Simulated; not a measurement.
# Simulated XPS, UPS and emission spectra of CdH9C3NCl3, part 3 of 5

Wanted: projected DOS of CdH9C3NCl3, weighted into photoemission and X-ray emission spectra, at several levels of theory. Spin–orbit coupling is left out of the bands unless a step names it.

DFT, PBEsol, plane-wave PAW, default files, scalar-relativistic (the session's first sound run).

So far. Step 2 (Self-consistent run, DOS and bands): At the Fermi level the DOS is 14.22 states/eV a cell, and on the broadened curves N 2p holds 55 % of the total there.

**4. With r²SCAN**

This step: DFT, r2SCAN, plane-wave PAW, default files, scalar-relativistic.

The run is repeated with r²SCAN on the same cell, to see how much the levels hang on the functional.

input.yaml reads:

```yaml
crystal:
  lattice:
    - [9.2971199558, 0.0, 0.0]
    - [-4.6485599779, 8.0515420638, 0.0]
    - [0.0, 0.0, 6.826669]
  atoms:
    - { symbol: Cd, position: [0.0, 0.0, 0.5] }
    - { symbol: Cd, position: [0.0, 0.0, 0.0] }
    - { symbol: Cl, position: [0.256587, 0.151859, 0.25] }
    - { symbol: Cl, position: [0.848141, 0.104728, 0.25] }
    - { symbol: Cl, position: [0.895272, 0.743413, 0.25] }
    - { symbol: Cl, position: [0.743413, 0.848141, 0.75] }
    - { symbol: Cl, position: [0.151859, 0.895272, 0.75] }
    - { symbol: Cl, position: [0.104728, 0.256587, 0.75] }
    - { symbol: "N", position: [0.3333333333, 0.6666666667, 0.25] }
    - { symbol: "N", position: [0.6666666667, 0.3333333333, 0.75] }
    - { symbol: C, position: [0.459117, 0.620073, 0.25] }
    - { symbol: C, position: [0.379927, 0.839044, 0.25] }
    - { symbol: C, position: [0.160956, 0.540883, 0.25] }
    - { symbol: C, position: [0.540883, 0.379927, 0.75] }
    - { symbol: C, position: [0.620073, 0.160956, 0.75] }
    - { symbol: C, position: [0.839044, 0.459117, 0.75] }
    - { symbol: H, position: [0.559899, 0.459484, 0.621727] }
    - { symbol: H, position: [0.540516, 0.100415, 0.621727] }
    - { symbol: H, position: [0.899585, 0.440101, 0.621727] }
    - { symbol: H, position: [0.440101, 0.540516, 0.121727] }
    - { symbol: H, position: [0.459484, 0.899585, 0.121727] }
    - { symbol: H, position: [0.100415, 0.559899, 0.121727] }
    - { symbol: H, position: [0.440101, 0.540516, 0.378273] }
    - { symbol: H, position: [0.459484, 0.899585, 0.378273] }
    - { symbol: H, position: [0.100415, 0.559899, 0.378273] }
    - { symbol: H, position: [0.559899, 0.459484, 0.878273] }
    - { symbol: H, position: [0.540516, 0.100415, 0.878273] }
    - { symbol: H, position: [0.899585, 0.440101, 0.878273] }
    - { symbol: H, position: [0.583693, 0.729312, 0.25] }
    - { symbol: H, position: [0.270688, 0.854381, 0.25] }
    - { symbol: H, position: [0.145619, 0.416307, 0.25] }
    - { symbol: H, position: [0.416307, 0.270688, 0.75] }
    - { symbol: H, position: [0.729312, 0.145619, 0.75] }
    - { symbol: H, position: [0.854381, 0.583693, 0.75] }
kpoints:
  mp_grid: { grid: [3, 3, 4] }
  band_path:
    path:
      - [[0.0, 0.0, 0.0], [0.5, 0.0, 0.0], [0.333333, 0.333333, 0.0], [0.0, 0.0, 0.0], [0.0, 0.0, 0.5], [0.5, 0.0, 0.5], [0.333333, 0.333333, 0.5], [0.0, 0.0, 0.5]]
      - [[0.5, 0.0, 0.5], [0.5, 0.0, 0.0]]
      - [[0.333333, 0.333333, 0.5], [0.333333, 0.333333, 0.0]]
    npoints: 6
scf:
  occupations: { method: fermi_dirac, width: 0.05 }
  n_extra_bands: 40
hamiltonian:
  xc: r2scan
  pseudopotentials: { kind: paw }
output:
  forces: true
  stress: true
  dos:
    projected:
      site_lists:
        Cd1: [0, 1]
        Cl3: [2, 3, 4, 5, 6, 7]
        N9: [8, 9]
        C11: [10, 11, 12, 13, 14, 15]
        H17: [16, 17, 18, 19, 20, 21, 22, 23, 24, 25, 26, 27]
        H29: [28, 29, 30, 31, 32, 33]
    de: 0.05
    e_range: [-30, 12]
    nscf_kmesh: { grid: [6, 6, 8] }
  fatbands: true
```

The run is started by

```bash
> dft run input.yaml --threads 4 --pin off --max-ram 8192MiB --backend cpu --events-out ev --progress --plain --runs-dir out
```

Numbers of over 12 decimals in the logs are rounded to 6 here.

Output:

```text
[...]
Crystal: 34 atoms, lattice volume = 511.018 Å³
Basis set: ecut = 500 eV, 12913 PW (Γ), exchange–correlation on 288×288×200 points (64 copies of the dense FFT grid, shifted against one another)
Bands: 107, of which v1, the nominal top of the filled ones, is band 67 counted from 1 (66 counted from 0)
Symmetry: 12 space group operations
[...]
k-points: 9 of 36
[...]
SCF iter   1: F=—  HF=-25617.059956 eV  |F-HF|=—  |Δ(HF+E_count)|=         —  Δρ=1.37e-2  dr2=1.30e0  dr2_τ=1.52e0  ethr=1.77e-3  ⟨swp⟩=5.8  Hψ=4247  notcnv=0  defer=207
[...]
SCF iter  12: F=-25616.263612 eV  HF=-25616.263612 eV  |F-HF|=1.29e-8  |Δ(HF+E_count)|=   3.48e-8  Δρ=2.74e-6  dr2=3.79e-8  dr2_τ=1.25e-9  ethr=7.46e-11  ⟨swp⟩=16.0  Hψ=6390  notcnv=0
SCF 1 converged in 12 iterations: F = -25616.263612 eV  dr2 = 3.79e-8
[...]
SCF converged after 12 iterations
Free energy (F): -25616.263612 eV
[...]
Internal energy: -25616.163662 eV  (E = F + TS)
E sigma→0 (E₀):  -25616.213637 eV
Entropy (-TS):   -0.099950 eV (-2.940 meV/atom)
Fermi energy:    -0.409110 eV
[...]
--- Forces (eV/Å), atoms counted from 1 ---
  atom   1  Cd     0.00000000     0.00000000     0.00000000
  atom   2  Cd     0.00000000     0.00000000     0.00000000
  atom   3  Cl    -0.16161059    -0.05058672     0.00000000
  atom   4  Cl     0.12461468    -0.11466552    -0.00000000
  atom   5  Cl     0.03699591     0.16525223     0.00000000
  atom   6  Cl     0.16161059     0.05058672    -0.00000000
  atom   7  Cl    -0.12461468     0.11466552     0.00000000
  atom   8  Cl    -0.03699591    -0.16525223    -0.00000000
  atom   9  N      0.00000000    -0.00000000     0.00000000
  atom  10  N      0.00000000     0.00000000    -0.00000000
  atom  11  C     -0.31247292     0.22278416    -0.00000000
  atom  12  C     -0.03670028    -0.38200157     0.00000000
  atom  13  C      0.34917321     0.15921741     0.00000000
  atom  14  C      0.31247292    -0.22278416     0.00000000
  atom  15  C      0.03670028     0.38200157    -0.00000000
  atom  16  C     -0.34917321    -0.15921741     0.00000000
  atom  17  H     -0.02244798    -0.03301095     0.09191273
  atom  18  H      0.03981231    -0.00293504     0.09191273
  atom  19  H     -0.01736434     0.03594599     0.09191273
  atom  20  H      0.02244798     0.03301095     0.09191273
  atom  21  H     -0.03981231     0.00293504     0.09191273
  atom  22  H      0.01736434    -0.03594599     0.09191273
  atom  23  H      0.02244798     0.03301095    -0.09191273
  atom  24  H     -0.03981231     0.00293504    -0.09191273
  atom  25  H      0.01736434    -0.03594599    -0.09191273
  atom  26  H     -0.02244798    -0.03301095    -0.09191273
  atom  27  H      0.03981231    -0.00293504    -0.09191273
  atom  28  H     -0.01736434     0.03594599    -0.09191273
  atom  29  H     -0.17354409    -0.20918845    -0.00000000
  atom  30  H      0.26793455    -0.04569937     0.00000000
  atom  31  H     -0.09439046     0.25488781     0.00000000
  atom  32  H      0.17354409     0.20918845     0.00000000
  atom  33  H     -0.26793455     0.04569937    -0.00000000
  atom  34  H      0.09439046    -0.25488781    -0.00000000
  max |Σ_I F_I| component: 5.55e-17 eV/Å
--- Stress (GPa, compression-positive) ---
       -1.872892      -0.000001      -0.000000
        0.000001      -1.872892      -0.000000
       -0.000000      -0.000000      -1.515676
  P = ⅓ Tr σ = -1.7538 GPa (-17.538 kbar)
--- Band table (eV; the first three rows and the last of 9) ---
  k-point 0: bands = [... 63 lower, -0.6772, -0.6483, -0.6055, -0.6055, -0.1369, 4.0499, 4.8748, 5.5549, ... 36 higher]
  k-point 1: bands = [... 63 lower, -0.7020, -0.6653, -0.6653, -0.6412, -0.2316, 4.3744, 4.7588, 6.0204, ... 36 higher]
  k-point 2: bands = [... 63 lower, -0.7779, -0.7779, -0.7779, -0.4338, -0.4338, 4.7290, 4.7290, 6.3278, ... 36 higher]
  k-point 8: bands = [... 63 lower, -0.8302, -0.7766, -0.7766, -0.4036, -0.4036, 4.8691, 4.8691, 6.5036, ... 36 higher]
```

The job ended after 2 min (4 threads of AMD EPYC 7B13 (Zen 3), shared host; peak memory 3.5 GiB).

Numbers from this step:

| Property | Result |
| --- | --- |
| free energy | -25616.2636 eV |
| energy at zero smearing | -25616.2136 eV |
| smearing term TS | 0.09995 eV |
| Fermi energy | -0.4091 eV |
| pressure | -1.754 GPa |
| share of occupied states in no projected shell | 0.0095 of the occupied states in the window |
| DOS at the Fermi level | 13.90 states/eV/cell |

The electronic bands at the labelled points (eV, zero at the Fermi level; # counts the bands kept):

| point | #44 | #45 | #46 | #47 | #48 | #49 | #50 | #51 |
| --- | --- | --- | --- | --- | --- | --- | --- | --- |
| Γ | -0.27 | -0.24 | -0.20 | -0.20 | 0.27 | 4.46 | 5.28 | 5.96 |
| halfway | -0.24 | -0.23 | -0.22 | -0.20 | 0.20 | 4.63 | 5.27 | 6.04 |
| M | -0.25 | -0.25 | -0.20 | -0.11 | 0.09 | 4.87 | 5.25 | 5.88 |
| halfway | -0.25 | -0.24 | -0.21 | -0.08 | 0.07 | 4.90 | 5.25 | 5.92 |
| K | -0.25 | -0.23 | -0.23 | 0.00 | 0.00 | 4.94 | 5.25 | 6.02 |
| halfway | -0.24 | -0.23 | -0.20 | -0.20 | 0.18 | 4.68 | 5.26 | 6.07 |
| Γ | -0.27 | -0.24 | -0.20 | -0.20 | 0.27 | 4.46 | 5.28 | 5.96 |
| halfway | -0.29 | -0.26 | -0.26 | -0.23 | 0.18 | 4.78 | 5.17 | 6.43 |
| A | -0.37 | -0.37 | -0.37 | -0.03 | -0.03 | 5.14 | 5.14 | 6.74 |
| halfway | -0.40 | -0.37 | -0.37 | -0.01 | -0.01 | 5.20 | 5.20 | 6.85 |
| L | -0.42 | -0.36 | -0.36 | 0.00 | 0.00 | 5.26 | 5.26 | 6.91 |
| halfway | -0.42 | -0.36 | -0.36 | 0.00 | 0.00 | 5.27 | 5.27 | 6.91 |
| H | -0.42 | -0.37 | -0.37 | 0.01 | 0.01 | 5.28 | 5.28 | 6.91 |
| halfway | -0.41 | -0.37 | -0.37 | -0.01 | -0.01 | 5.21 | 5.21 | 6.87 |
| A | -0.37 | -0.37 | -0.37 | -0.03 | -0.03 | 5.14 | 5.14 | 6.74 |
| jump to L | -0.42 | -0.36 | -0.36 | 0.00 | 0.00 | 5.26 | 5.26 | 6.91 |
| halfway | -0.30 | -0.29 | -0.26 | -0.05 | 0.04 | 5.04 | 5.27 | 6.22 |
| M | -0.25 | -0.25 | -0.20 | -0.11 | 0.09 | 4.87 | 5.25 | 5.88 |
| jump to H | -0.42 | -0.37 | -0.37 | 0.01 | 0.01 | 5.28 | 5.28 | 6.91 |
| halfway | -0.30 | -0.29 | -0.29 | 0.00 | 0.00 | 5.08 | 5.29 | 6.29 |
| K | -0.25 | -0.23 | -0.23 | 0.00 | 0.00 | 4.94 | 5.25 | 6.02 |

Of the projections kept (Cd s, Cd d, Cl p, N s, N p, C s, C p, H s, not projected), the largest for each band there; the rest of the weight can lie on other orbitals:

| point | #44 | #45 | #46 | #47 | #48 | #49 | #50 | #51 |
| --- | --- | --- | --- | --- | --- | --- | --- | --- |
| Γ | Cl p 0.95 | Cl p 0.99 | Cl p 0.95 | Cl p 0.95 | N p 0.63 | Cd s 0.45 | Cd s 0.66 | not projected 0.57 |
| M | Cl p 0.95 | Cl p 0.98 | Cl p 0.95 | N p 0.61 | N p 0.59 | Cd s 0.58 | Cd s 0.65 | not projected 0.38 |
| K | Cl p 0.99 | Cl p 0.94 | Cl p 0.94 | N p 0.59 | N p 0.59 | Cd s 0.61 | Cd s 0.65 | not projected 0.40 |
| Γ | Cl p 0.95 | Cl p 0.99 | Cl p 0.95 | Cl p 0.95 | N p 0.63 | Cd s 0.45 | Cd s 0.66 | not projected 0.57 |
| A | Cl p 0.94 | Cl p 0.94 | Cl p 0.94 | N p 0.61 | N p 0.61 | Cd s 0.60 | Cd s 0.60 | not projected 0.41 |
| L | Cl p 0.99 | Cl p 0.94 | Cl p 0.94 | N p 0.55 | N p 0.55 | Cd s 0.63 | Cd s 0.63 | not projected 0.33 |

The DOS has structure finer than the step of the table below, so its rows give means over 1 eV, whole bins alone (the curve runs from -21.6 to 11.4 eV). Peaks (eV: height): total -13.7: 65.8, -13.3: 80, -6.5: 84.7, -0.3: 59.1; Cl 3p -1.6: 40.2, -0.9: 15.7, -0.6: 38.8, -0.3: 54.1; Cd 4d -6.5: 79.5; C 2p -10.0: 7.34, -7.2: 26.8, -4.4: 29.0, -4.1: 20.3; H 1s -13.7: 14.9, -7.2: 11.8, -4.4: 15.9, -4.1: 13.5.

* holds the states left over by the projection beside any projected weight of its own. DOS against E, zero at the Fermi level; means over each step; 7 of 11 lines; values in states/eV/cell:

| E (eV) | total | Cl 3p | Cd 4d | C 2p | H 1s | N 2p | C 2s |
| --- | --- | --- | --- | --- | --- | --- | --- |
| -21 | 0 | 0 | 0 | 0 | 0 | 0 | 0 |
| -20 | 4.00 | 6.6e-5 | 0 | 0.704 | 0.323 | 0 | 0.997 |
| -19 | 0 | 0 | 0 | 0 | 0 | 0 | 0 |
| -18 | 0 | 0 | 0 | 0 | 0 | 0 | 0 |
| -17 | 0 | 0 | 0 | 0 | 0 | 0 | 0 |
| -16 | 0 | 0 | 0 | 0 | 0 | 0 | 0 |
| -15 | 0 | 0 | 0 | 0 | 0 | 0 | 0 |
| -14 | 9.48 | 0.00771 | 0.00320 | 0.153 | 1.90 | 1.86 | 3.54 |
| -13 | 10.5 | 0.0196 | 0.135 | 0.0205 | 0.105 | 0.125 | 0.237 |
| -12 | 0 | 0 | 0 | 0 | 0 | 0 | 0 |
| -11 | 0 | 0 | 0 | 0 | 0 | 0 | 0 |
| -10 | 4.00 | 0.00138 | 2.9e-4 | 0.910 | 1.43 | 8.3e-4 | 1.09 |
| -9 | 0 | 0 | 0 | 0 | 0 | 0 | 0 |
| -8 | 0 | 0 | 0 | 0 | 0 | 0 | 0 |
| -7 | 16.7 | 0.202 | 4.48 | 5.78 | 2.43 | 3.10 | 0.367 |
| -6 | 15.3 | 0.390 | 14.8 | 0.0115 | 0.00692 | 0.00646 | 0.00147 |
| -5 | 8.36 | 0.0376 | 0.00815 | 4.89 | 2.98 | 0.275 | 0.0120 |
| -4 | 11.6 | 0.102 | 0.0136 | 6.74 | 3.97 | 0.629 | 0.0111 |
| -3 | 4.00 | 2.83 | 0.0680 | 0.0150 | 0.00890 | 0.00197 | 0.00114 |
| -2 | 6.02 | 5.72 | 0.0416 | 0.0322 | 0.0145 | 0.0138 | 0.00745 |
| -1 | 13.6 | 13.1 | 0.110 | 0.101 | 0.0393 | 0.0366 | 0.0312 |
| 0 | 16.4 | 11.9 | 0.370 | 0.403 | 1.06 | 2.47 | 0.0103 |
| 1 | 0 | 0 | 0 | 0 | 0 | 0 | 0 |
| 2 | 0 | 0 | 0 | 0 | 0 | 0 | 0 |
| 3 | 0 | 0 | 0 | 0 | 0 | 0 | 0 |
| 4 | 0.0122 | 0.00207 | 0 | 1.0e-4 | 0.00165 | 0 | 8.5e-4 |
| 5 | 3.99 | 0.965 | 1.9e-4 | 0.0260 | 0.106 | 0.00300 | 0.0446 |
| 6 | 2.48 | 0.0635 | 2.8e-4 | 0.319 | 0.661 | 0.0182 | 0.254 |
| 7 | 8.49 | 0.0649 | 4.3e-4 | 1.40 | 2.19 | 0.100 | 0.697 |
| 8 | 12.1 | 0.0886 | 6.6e-4 | 1.81 | 3.23 | 0.106 | 0.413 |
| 9 | 14.8 | 0.119 | 7.1e-4 | 1.92 | 2.87 | 0.246 | 0.410 |
| 10 | 15.7 | 0.146 | 8.4e-4 | 1.37 | 2.06 | 0.276 | 0.700 |

This run's widths, added to any smearing of the DOS itself: Gaussian 0.1 eV, Lorentzian 0.2 eV plus 0.05 an eV of depth. The intensity by binding energy, zero at the Fermi level; values in % of the maximum within 13 eV:

| binding energy (eV) | 21.2 eV | 150 eV | 900 eV | 1486.7 eV | 5950 eV |
| --- | --- | --- | --- | --- | --- |
| -1 | 1.88 | 1.75 | 0.597 | 0.540 | 0.540 |
| 0 | 30.0 | 24.5 | 6.14 | 5.30 | 4.67 |
| 1 | 28.0 | 28.4 | 7.86 | 6.77 | 6.05 |
| 2 | 13.9 | 13.8 | 4.03 | 3.54 | 3.56 |
| 3 | 16.1 | 16.1 | 5.63 | 5.42 | 9.67 |
| 4 | 27.9 | 8.09 | 2.10 | 1.99 | 2.25 |
| 5 | 20.3 | 6.48 | 4.42 | 4.35 | 4.52 |
| 6 | 14.8 | 14.2 | 39.2 | 39.2 | 39.3 |
| 7 | 41.5 | 20.4 | 22.3 | 22.1 | 22.4 |
| 8 | 5.29 | 3.08 | 3.43 | 3.43 | 3.71 |
| 9 | 2.25 | 1.98 | 1.57 | 1.59 | 2.03 |
| 10 | 7.03 | 7.14 | 2.14 | 2.11 | 3.20 |
| 11 | 1.15 | 2.21 | 1.16 | 1.28 | 2.64 |
| 12 | - | 3.88 | 2.11 | 2.50 | 6.32 |
| 13 | - | 21.8 | 11.9 | 14.6 | 39.7 |
| 14 | - | 16.2 | 6.66 | 7.86 | 20.4 |
| 15 | - | 3.13 | 1.42 | 1.67 | 4.22 |
| 16 | - | 1.35 | 0.634 | 0.732 | 1.76 |
| 17 | - | 0.908 | 0.404 | 0.453 | 1.01 |
| 18 | - | 0.945 | 0.351 | 0.376 | 0.754 |
| 19 | - | 1.90 | 0.533 | 0.531 | 0.887 |
| 20 | - | 6.87 | 1.64 | 1.56 | 2.25 |
| 21 | - | 2.32 | 0.593 | 0.572 | 0.869 |

Spectra as before, but with a recipe of its own (widths, and in some runs the light), which changes peak heights and what is resolved: Gaussian 0.1 eV, Lorentzian 0.2 eV plus 0.05 times the binding energy, unpolarised light, analyser at 54.7°, Fermi edge at 20 K; some photon energies differ too.

Side by side:

| quantity | this run | base run | difference |
| --- | --- | --- | --- |
| DOS at the Fermi level (states/eV/cell) | 13.896 | 14.216 | -0.319 |

[end of part 3 of 5]

[Logs are printed without paths, hosts, clocks, repeated set-up lines and the standing remarks that a program may print on its own settings, such as how far it seeks lower states.]

[Hosts, paths, dates, database ids (printed as entryN), source tags and the programs' standing remarks are cut or masked in the printed files.]

[Maps of the electrostatic potential energy from the program leave out the sawtooth potential of an applied field or a dipole correction, so their vacuum need not be flat; work functions include it.]

[Peak lists hold at most the 14 tallest peaks of each spectrum; further lines can be left out.]
